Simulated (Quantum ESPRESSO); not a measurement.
# PbSe (Clausthalite): converging a phonon run, part 2 of 6

Aim: how the phonons of PbSe (Clausthalite) move with one setting, and at what cost.

Quantum ESPRESSO 7.5; DFT LDA, scalar-relativistic, plane waves, PseudoDojo norm-conserving pseudopotentials.

So far. Step 5 (Zone-centre response): The acoustic modes at Γ come out as far as 1.1 cm⁻¹ from zero, where they should vanish, a small numerical error. The relaxed cell has a = 6.041 Å (conventional setting).

## (6) Modes with the sum rule

A rigid shift of the crystal must cost nothing, but grids and finite bases break this; the acoustic sum rule is imposed before the matrix is diagonalised again.

dynmat.in reads:

```
&input
   fildyn = 'g.dyn'
   asr = 'simple'
   fileig = 'dynmat.eig'
/
```

Run with:

```sh
$ dynmat.x -in dynmat.in > dynmat.out
```

Output:

```text
[banner, memory and clock lines left out]
Program DYNMAT v.7.5

     Reading Dynamical Matrix from file g.dyn
     ...Force constants read
     ...epsilon and Z* not read (not found on file)
     A direction for q was not specified:TO-LO splitting will be absent

     Polarizability (A^3 units)
     multiply by 1.000000 for Clausius-Mossotti correction
         0.000000    0.000000    0.000000
         0.000000    0.000000    0.000000
         0.000000    0.000000    0.000000

     IR activities are in (D/A)^2/amu units

# mode   [cm-1]    [THz]      IR
    1     -0.00   -0.0000    0.0000
    2     -0.00   -0.0000    0.0000
    3      0.00    0.0000    0.0000
    4     46.56    1.3958    0.0000
    5     46.56    1.3958    0.0000
    6     46.56    1.3958    0.0000
```

Run time: 0.46 s. Hardware: 1 thread of Arm Neoverse V1, shared host.

Read from the output:

| Item | Value |
| --- | --- |
| highest optical zone-centre mode (no LO-TO term) | 46.56 cm⁻¹ |
| lowest optical zone-centre mode | 46.56 cm⁻¹ |

Unit eigenvectors of the mass-weighted matrix after the sum rule; no LO-TO term. The modes at Γ (shares of kinetic energy by element, %):

| mode | frequency (cm⁻¹) | symmetry | Pb % | Se % |
| --- | --- | --- | --- | --- |
| 1 | 0.0 | acoustic | 72 | 28 |
| 2 | 0.0 | acoustic | 72 | 28 |
| 3 | 0.0 | acoustic | 72 | 28 |
| 4 | 46.6 | T1u | 28 | 72 |
| 5 | 46.6 | T1u | 28 | 72 |
| 6 | 46.6 | T1u | 28 | 72 |

Displacements in mode 5 (46.6 cm⁻¹), the largest set to 1:
```
Pb1  0.00  0.00 -0.38
Se2  0.00  0.00  1.00
```

The rule moves no optical mode by more than 0.1 cm⁻¹.

## (7) Ground state, cutoff 30 Ry

Energy, stress and frequencies converge at unlike rates, so the cutoff is scanned on the frequencies themselves.

scf.in reads:

```
&control
   calculation = 'scf'
   prefix = 'x'
   outdir = './tmp'
   pseudo_dir = './pseudo'
   tprnfor = .true.
   tstress = .true.
/
&system
   ibrav = 2
   celldm(1) = 11.41614124
   nat = 2
   ntyp = 2
   ecutwfc = 30.0
   occupations = 'smearing'
   smearing = 'gaussian'
   degauss = 0.002
/
&electrons
   conv_thr = 1.0d-12
   mixing_beta = 0.7
   electron_maxstep = 100
/
ATOMIC_SPECIES
 Pb    207.2000  Pb.upf
 Se     78.9710  Se.upf
ATOMIC_POSITIONS crystal
 Pb     0.000000000   0.000000000   0.000000000
 Se     0.500000000   0.500000000   0.500000000
K_POINTS automatic
 12 12 12 0 0 0
```

Run with:

```sh
$ OMP_NUM_THREADS=1 mpirun -n 4 pw.x -nk 4 -in scf.in > scf.out
```

Output:

```text
[banners, grids, parts of the stress and lines that vanish by symmetry left out]
[banner, memory and clock lines left out]
Program PWSCF v.7.5

[...]
kinetic-energy cutoff     =      30.0000  Ry
     charge density cutoff     =     120.0000  Ry
     scf convergence threshold =      1.0E-12
[...]
Exchange-correlation= SLA  PW   NOGX NOGC
                           (   1   4   0   0   0   0   0)
[...]
48 Sym. Ops., with inversion, found
[...]
number of k points=    72  Gaussian smearing, width (Ry)=  0.0020
[...]
End of self-consistent calculation
[...]
the Fermi energy is     9.6006 ev
!    total energy              =    -367.95530169 Ry
[...]
convergence has been achieved in  11 iterations
[...]
atom    1 type  1   force =    -0.00000000   -0.00000000   -0.00000000
     atom    2 type  2   force =     0.00000000    0.00000000    0.00000000
     Total force =     0.000000     Total SCF correction =     0.000000
[...]
total   stress  (Ry/bohr**3)                   (kbar)     P=   -13486.21
[...]
XML data file, charge density, pseudopotentials, collected wavefunctions
```

The job ended after 7.3 s (4 MPI ranks; 29 s of CPU time).

## (8) Linear response at Γ, cutoff 30 Ry

It starts from a fresh copy of the ground state of step 7.

ph.in reads:

```
phonons
&inputph
   prefix = 'x'
   outdir = './tmp'
   fildyn = 's.dyn'
   tr2_ph = 1.0d-18
   alpha_mix(1) = 0.4
   nmix_ph = 8
/
0.000000000000 0.000000000000 0.000000000000
```

Run with:

```sh
$ OMP_NUM_THREADS=1 mpirun -n 4 ph.x -nk 4 -in ph.in > ph.out
```

Output:

```text
[banners, grids, parts of the stress and lines that vanish by symmetry left out]
[banner, memory and clock lines left out]
Program PHONON v.7.5

[...]
Exchange-correlation= PW
                           (   1   4   0   0   0   0   0)
[...]
kinetic-energy cut-off    =      30.0000  Ry
     charge density cut-off    =     120.0000  Ry
     convergence threshold     =      1.0E-18
[...]
Exchange-correlation= PW
                           (   1   4   0   0   0   0   0)
[...]
q = (   0.0000000   0.0000000   0.0000000 )
     49 Sym.Ops. (with q -> -q+G )
     G cutoff =  396.1505  (   8363 G-vectors)     FFT grid: ( 30, 30, 30)
     number of k points=    72  Gaussian smearing, width (Ry)=  0.0020
[...]
Mode symmetry, O_h (m-3m)  point group:
[...]
Representation #   1 modes #   1   2   3
[...]
End of self-consistent calculation
     Convergence has been achieved
     Representation #   2 modes #   4   5   6
[...]
End of self-consistent calculation
     Convergence has been achieved
[...]
q = (    0.000000000   0.000000000   0.000000000 )
[...]
freq (    1) =      -0.112657 [THz] =      -3.757818 [cm-1]
     freq (    2) =      -0.112657 [THz] =      -3.757818 [cm-1]
     freq (    3) =      -0.112657 [THz] =      -3.757818 [cm-1]
     freq (    4) =       3.722875 [THz] =     124.181738 [cm-1]
     freq (    5) =       3.722875 [THz] =     124.181738 [cm-1]
     freq (    6) =       3.722875 [THz] =     124.181738 [cm-1]
[...]
Mode symmetry, O_h (m-3m)  point group:
     freq (   1-   3) =         -3.8  [cm-1]   --> T_1u G_15  G_4- I
     freq (   4-   6) =        124.2  [cm-1]   --> T_1u G_15  G_4- I
```

It took 2.1 min on 4 MPI ranks.

## (9) Ground state, cutoff 43 Ry

Changes to scf.in since step 7:

```diff
@@ -13,3 +13,3 @@
    ntyp = 2
-   ecutwfc = 30.0
+   ecutwfc = 43.0
    occupations = 'smearing'
```

Run with:

```sh
$ OMP_NUM_THREADS=1 mpirun -n 4 pw.x -nk 4 -in scf.in > scf.out
```

Output:

```text
[banners, grids, parts of the stress and lines that vanish by symmetry left out]
[banner, memory and clock lines left out]
Program PWSCF v.7.5

[...]
kinetic-energy cutoff     =      43.0000  Ry
     charge density cutoff     =     172.0000  Ry
     scf convergence threshold =      1.0E-12
[...]
Exchange-correlation= SLA  PW   NOGX NOGC
                           (   1   4   0   0   0   0   0)
[...]
48 Sym. Ops., with inversion, found
[...]
number of k points=    72  Gaussian smearing, width (Ry)=  0.0020
[...]
End of self-consistent calculation
[...]
the Fermi energy is     9.8333 ev
!    total energy              =    -380.24375064 Ry
[...]
convergence has been achieved in  10 iterations
[...]
atom    1 type  1   force =     0.00000000    0.00000000    0.00000000
     atom    2 type  2   force =     0.00000000    0.00000000    0.00000000
     Total force =     0.000000     Total SCF correction =     0.000000
[...]
total   stress  (Ry/bohr**3)                   (kbar)     P=    -4727.00
[...]
XML data file, charge density, pseudopotentials, collected wavefunctions
```

The job ended after 12 s (4 MPI ranks; 48 s of CPU time).

## (10) Zone-centre response, cutoff 43 Ry

It starts from a fresh copy of the ground state of step 9.

ph.in is that of step 8.

Run with:

```sh
$ OMP_NUM_THREADS=1 mpirun -n 4 ph.x -nk 4 -in ph.in > ph.out
```

Output:

```text
[banners, grids, parts of the stress and lines that vanish by symmetry left out]
[banner, memory and clock lines left out]
Program PHONON v.7.5

[...]
Exchange-correlation= PW
                           (   1   4   0   0   0   0   0)
[...]
kinetic-energy cut-off    =      43.0000  Ry
     charge density cut-off    =     172.0000  Ry
     convergence threshold     =      1.0E-18
[...]
Exchange-correlation= PW
                           (   1   4   0   0   0   0   0)
[...]
q = (   0.0000000   0.0000000   0.0000000 )
     49 Sym.Ops. (with q -> -q+G )
     G cutoff =  567.8157  (  14163 G-vectors)     FFT grid: ( 36, 36, 36)
     number of k points=    72  Gaussian smearing, width (Ry)=  0.0020
[...]
Mode symmetry, O_h (m-3m)  point group:
[...]
Representation #   1 modes #   1   2   3
[...]
End of self-consistent calculation
     Convergence has been achieved
     Representation #   2 modes #   4   5   6
[...]
End of self-consistent calculation
     Convergence has been achieved
[...]
q = (    0.000000000   0.000000000   0.000000000 )
[...]
freq (    1) =       0.063635 [THz] =       2.122628 [cm-1]
     freq (    2) =       0.063635 [THz] =       2.122628 [cm-1]
     freq (    3) =       0.063635 [THz] =       2.122628 [cm-1]
     freq (    4) =       1.653292 [THz] =      55.147895 [cm-1]
     freq (    5) =       1.653292 [THz] =      55.147895 [cm-1]
     freq (    6) =       1.653292 [THz] =      55.147895 [cm-1]
[...]
Mode symmetry, O_h (m-3m)  point group:
     freq (   1-   3) =          2.1  [cm-1]   --> T_1u G_15  G_4- I
     freq (   4-   6) =         55.1  [cm-1]   --> T_1u G_15  G_4- I
```

Run time: 4.1 min. Hardware: 4 MPI ranks; 16 min of CPU time.

## (11) Self-consistent run for the response, cutoff 56 Ry

Changes to scf.in since step 9:

```diff
@@ -13,3 +13,3 @@
    ntyp = 2
-   ecutwfc = 43.0
+   ecutwfc = 56.0
    occupations = 'smearing'
```

Run with:

```sh
$ OMP_NUM_THREADS=1 mpirun -n 4 pw.x -nk 4 -in scf.in > scf.out
```

Output:

```text
[banners, grids, parts of the stress and lines that vanish by symmetry left out]
[banner, memory and clock lines left out]
Program PWSCF v.7.5

[...]
kinetic-energy cutoff     =      56.0000  Ry
     charge density cutoff     =     224.0000  Ry
     scf convergence threshold =      1.0E-12
[...]
Exchange-correlation= SLA  PW   NOGX NOGC
                           (   1   4   0   0   0   0   0)
[...]
48 Sym. Ops., with inversion, found
[...]
number of k points=    72  Gaussian smearing, width (Ry)=  0.0020
[...]
End of self-consistent calculation
[...]
the Fermi energy is     9.8665 ev
!    total energy              =    -382.71012791 Ry
[...]
convergence has been achieved in  11 iterations
[...]
atom    1 type  1   force =    -0.00000000   -0.00000000   -0.00000000
     atom    2 type  2   force =     0.00000000    0.00000000   -0.00000000
     Total force =     0.000000     Total SCF correction =     0.000000
[...]
total   stress  (Ry/bohr**3)                   (kbar)     P=     -807.31
[...]
XML data file, charge density, pseudopotentials, collected wavefunctions
```

Elapsed: 18 s, on 4 MPI ranks; 73 s of CPU time.

## (12) Zone-centre response, cutoff 56 Ry

It starts from a fresh copy of the ground state of step 11.

ph.in is that of step 10.

Run with:

```sh
$ OMP_NUM_THREADS=1 mpirun -n 4 ph.x -nk 4 -in ph.in > ph.out
```

Output:

```text
[banners, grids, parts of the stress and lines that vanish by symmetry left out]
[banner, memory and clock lines left out]
Program PHONON v.7.5

[...]
Exchange-correlation= PW
                           (   1   4   0   0   0   0   0)
[...]
kinetic-energy cut-off    =      56.0000  Ry
     charge density cut-off    =     224.0000  Ry
     convergence threshold     =      1.0E-18
[...]
Exchange-correlation= PW
                           (   1   4   0   0   0   0   0)
[...]
q = (   0.0000000   0.0000000   0.0000000 )
     49 Sym.Ops. (with q -> -q+G )
     G cutoff =  739.4809  (  20995 G-vectors)     FFT grid: ( 40, 40, 40)
     number of k points=    72  Gaussian smearing, width (Ry)=  0.0020
[...]
Mode symmetry, O_h (m-3m)  point group:
[...]
Representation #   1 modes #   1   2   3
[...]
End of self-consistent calculation
     Convergence has been achieved
     Representation #   2 modes #   4   5   6
[...]
End of self-consistent calculation
     Convergence has been achieved
[...]
q = (    0.000000000   0.000000000   0.000000000 )
[...]
freq (    1) =       0.049318 [THz] =       1.645085 [cm-1]
     freq (    2) =       0.049318 [THz] =       1.645085 [cm-1]
     freq (    3) =       0.049318 [THz] =       1.645085 [cm-1]
     freq (    4) =       1.430750 [THz] =      47.724691 [cm-1]
     freq (    5) =       1.430750 [THz] =      47.724691 [cm-1]
     freq (    6) =       1.430750 [THz] =      47.724691 [cm-1]
[...]
Mode symmetry, O_h (m-3m)  point group:
     freq (   1-   3) =          1.6  [cm-1]   --> T_1u G_15  G_4- I
     freq (   4-   6) =         47.7  [cm-1]   --> T_1u G_15  G_4- I
```

The job ended after 5.4 min (4 MPI ranks).

## (13) Ground state, cutoff 69 Ry

Changes to scf.in since step 11:

```diff
@@ -13,3 +13,3 @@
    ntyp = 2
-   ecutwfc = 56.0
+   ecutwfc = 69.0
    occupations = 'smearing'
```

Run with:

```sh
$ OMP_NUM_THREADS=1 mpirun -n 4 pw.x -nk 4 -in scf.in > scf.out
```

Output:

```text
[banners, grids, parts of the stress and lines that vanish by symmetry left out]
[banner, memory and clock lines left out]
Program PWSCF v.7.5

[...]
kinetic-energy cutoff     =      69.0000  Ry
     charge density cutoff     =     276.0000  Ry
     scf convergence threshold =      1.0E-12
[...]
Exchange-correlation= SLA  PW   NOGX NOGC
                           (   1   4   0   0   0   0   0)
[...]
48 Sym. Ops., with inversion, found
[...]
number of k points=    72  Gaussian smearing, width (Ry)=  0.0020
[...]
End of self-consistent calculation
[...]
the Fermi energy is     9.8659 ev
!    total energy              =    -382.95428692 Ry
[...]
convergence has been achieved in  12 iterations
[...]
atom    1 type  1   force =     0.00000000    0.00000000   -0.00000000
     atom    2 type  2   force =     0.00000000    0.00000000    0.00000000
     Total force =     0.000000     Total SCF correction =     0.000000
[...]
total   stress  (Ry/bohr**3)                   (kbar)     P=      -48.64
[...]
XML data file, charge density, pseudopotentials, collected wavefunctions
```

It took 30 s on 4 MPI ranks; 2 min of CPU time.

## (14) Zone-centre response, cutoff 69 Ry

It starts from a fresh copy of the ground state of step 13.

ph.in is that of step 12.

Run with:

```sh
$ OMP_NUM_THREADS=1 mpirun -n 4 ph.x -nk 4 -in ph.in > ph.out
```

Output:

```text
[banners, grids, parts of the stress and lines that vanish by symmetry left out]
[banner, memory and clock lines left out]
Program PHONON v.7.5

[...]
Exchange-correlation= PW
                           (   1   4   0   0   0   0   0)
[...]
kinetic-energy cut-off    =      69.0000  Ry
     charge density cut-off    =     276.0000  Ry
     convergence threshold     =      1.0E-18
[...]
Exchange-correlation= PW
                           (   1   4   0   0   0   0   0)
[...]
q = (   0.0000000   0.0000000   0.0000000 )
     49 Sym.Ops. (with q -> -q+G )
     G cutoff =  911.1461  (  28763 G-vectors)     FFT grid: ( 45, 45, 45)
     number of k points=    72  Gaussian smearing, width (Ry)=  0.0020
[...]
Mode symmetry, O_h (m-3m)  point group:
[...]
Representation #   1 modes #   1   2   3
[...]
End of self-consistent calculation
     Convergence has been achieved
     Representation #   2 modes #   4   5   6
[...]
End of self-consistent calculation
     Convergence has been achieved
[...]
q = (    0.000000000   0.000000000   0.000000000 )
[...]
freq (    1) =       0.036408 [THz] =       1.214424 [cm-1]
     freq (    2) =       0.036408 [THz] =       1.214424 [cm-1]
     freq (    3) =       0.036408 [THz] =       1.214424 [cm-1]
     freq (    4) =       1.403384 [THz] =      46.811845 [cm-1]
     freq (    5) =       1.403384 [THz] =      46.811845 [cm-1]
     freq (    6) =       1.403384 [THz] =      46.811845 [cm-1]
[...]
Mode symmetry, O_h (m-3m)  point group:
     freq (   1-   3) =          1.2  [cm-1]   --> T_1u G_15  G_4- I
     freq (   4-   6) =         46.8  [cm-1]   --> T_1u G_15  G_4- I
```

Run time: 8.5 min. Hardware: 4 MPI ranks.

The highest optical mode lies at 46.8 cm⁻¹, -0.9 from the run before.

## (15) Zone-centre response, cutoff 86 Ry

It starts from a fresh copy of the ground state of step 4.

ph.in is that of step 14.

Output:

```text
[banners, grids, parts of the stress and lines that vanish by symmetry left out]
[banner, memory and clock lines left out]
Program PHONON v.7.5

[...]
Exchange-correlation= PW
                           (   1   4   0   0   0   0   0)
[...]
kinetic-energy cut-off    =      86.0000  Ry
     charge density cut-off    =     344.0000  Ry
     convergence threshold     =      1.0E-18
[...]
Exchange-correlation= PW
                           (   1   4   0   0   0   0   0)
[...]
q = (   0.0000000   0.0000000   0.0000000 )
     49 Sym.Ops. (with q -> -q+G )
     G cutoff = 1135.6313  (  39957 G-vectors)     FFT grid: ( 48, 48, 48)
     number of k points=    72  Gaussian smearing, width (Ry)=  0.0020
[...]
Mode symmetry, O_h (m-3m)  point group:
[...]
Representation #   1 modes #   1   2   3
[...]
End of self-consistent calculation
     Convergence has been achieved
     Representation #   2 modes #   4   5   6
[...]
End of self-consistent calculation
     Convergence has been achieved
[...]
q = (    0.000000000   0.000000000   0.000000000 )
[...]
freq (    1) =      -0.032598 [THz] =      -1.087367 [cm-1]
     freq (    2) =      -0.032598 [THz] =      -1.087367 [cm-1]
     freq (    3) =      -0.032598 [THz] =      -1.087367 [cm-1]
     freq (    4) =       1.394095 [THz] =      46.502019 [cm-1]
     freq (    5) =       1.394095 [THz] =      46.502019 [cm-1]
     freq (    6) =       1.394095 [THz] =      46.502019 [cm-1]
[...]
Mode symmetry, O_h (m-3m)  point group:
     freq (   1-   3) =         -1.1  [cm-1]   --> T_1u G_15  G_4- I
     freq (   4-   6) =         46.5  [cm-1]   --> T_1u G_15  G_4- I
```

The job ended after 10 min (4 MPI ranks; 40 min of CPU time).

The highest optical mode lies at 46.5 cm⁻¹, -0.3 from the run before.

## (16) Ground state, cutoff 108 Ry

Changes to scf.in since step 13:

```diff
@@ -13,3 +13,3 @@
    ntyp = 2
-   ecutwfc = 69.0
+   ecutwfc = 108.0
    occupations = 'smearing'
```

Run with:

```sh
$ OMP_NUM_THREADS=1 mpirun -n 4 pw.x -nk 4 -in scf.in > scf.out
```

Output:

```text
[banners, grids, parts of the stress and lines that vanish by symmetry left out]
[banner, memory and clock lines left out]
Program PWSCF v.7.5

[...]
kinetic-energy cutoff     =     108.0000  Ry
     charge density cutoff     =     432.0000  Ry
     scf convergence threshold =      1.0E-12
[...]
Exchange-correlation= SLA  PW   NOGX NOGC
                           (   1   4   0   0   0   0   0)
[...]
48 Sym. Ops., with inversion, found
[...]
number of k points=    72  Gaussian smearing, width (Ry)=  0.0020
[...]
End of self-consistent calculation
[...]
the Fermi energy is     9.8652 ev
!    total energy              =    -382.96283950 Ry
[...]
convergence has been achieved in  11 iterations
[...]
atom    1 type  1   force =     0.00000000    0.00000000    0.00000000
     atom    2 type  2   force =     0.00000000    0.00000000   -0.00000000
     Total force =     0.000000     Total SCF correction =     0.000000
[...]
total   stress  (Ry/bohr**3)                   (kbar)     P=        0.05
[...]
XML data file, charge density, pseudopotentials, collected wavefunctions
```

Wall time 62 s (4 MPI ranks); 4.1 min of CPU time.

## (17) Zone-centre response, cutoff 108 Ry

It starts from a fresh copy of the ground state of step 16.

ph.in is that of step 15.

Run with:

```sh
$ OMP_NUM_THREADS=1 mpirun -n 4 ph.x -nk 4 -in ph.in > ph.out
```

Output:

```text
[banners, grids, parts of the stress and lines that vanish by symmetry left out]
[banner, memory and clock lines left out]
Program PHONON v.7.5

[...]
Exchange-correlation= PW
                           (   1   4   0   0   0   0   0)
[...]
kinetic-energy cut-off    =     108.0000  Ry
     charge density cut-off    =     432.0000  Ry
     convergence threshold     =      1.0E-18
[...]
Exchange-correlation= PW
                           (   1   4   0   0   0   0   0)
[...]
q = (   0.0000000   0.0000000   0.0000000 )
     49 Sym.Ops. (with q -> -q+G )
     G cutoff = 1426.1417  (  56377 G-vectors)     FFT grid: ( 54, 54, 54)
     number of k points=    72  Gaussian smearing, width (Ry)=  0.0020
[...]
Mode symmetry, O_h (m-3m)  point group:
[...]
Representation #   1 modes #   1   2   3
[...]
End of self-consistent calculation
     Convergence has been achieved
     Representation #   2 modes #   4   5   6
[...]
End of self-consistent calculation
     Convergence has been achieved
[...]
q = (    0.000000000   0.000000000   0.000000000 )
[...]
freq (    1) =      -0.017664 [THz] =      -0.589220 [cm-1]
     freq (    2) =      -0.017664 [THz] =      -0.589220 [cm-1]
     freq (    3) =      -0.017664 [THz] =      -0.589220 [cm-1]
     freq (    4) =       1.394315 [THz] =      46.509334 [cm-1]
     freq (    5) =       1.394315 [THz] =      46.509334 [cm-1]
     freq (    6) =       1.394315 [THz] =      46.509334 [cm-1]
[...]
Mode symmetry, O_h (m-3m)  point group:
     freq (   1-   3) =         -0.6  [cm-1]   --> T_1u G_15  G_4- I
     freq (   4-   6) =         46.5  [cm-1]   --> T_1u G_15  G_4- I
```

Wall time 19 min (4 MPI ranks); 77 min of CPU time.

The highest optical mode lies at 46.5 cm⁻¹, +0.0 from the run before.

[end of part 2 of 6]

[Host names and launcher messages were left out of these logs when they were recorded.]

[Logs are printed without paths, hosts, clocks, repeated set-up lines and the standing remarks that a program may print on its own settings, such as how far it seeks lower states.]

[Hosts, paths, dates, database ids (printed as entryN), source tags and the programs' standing remarks are cut or masked in the printed files.]
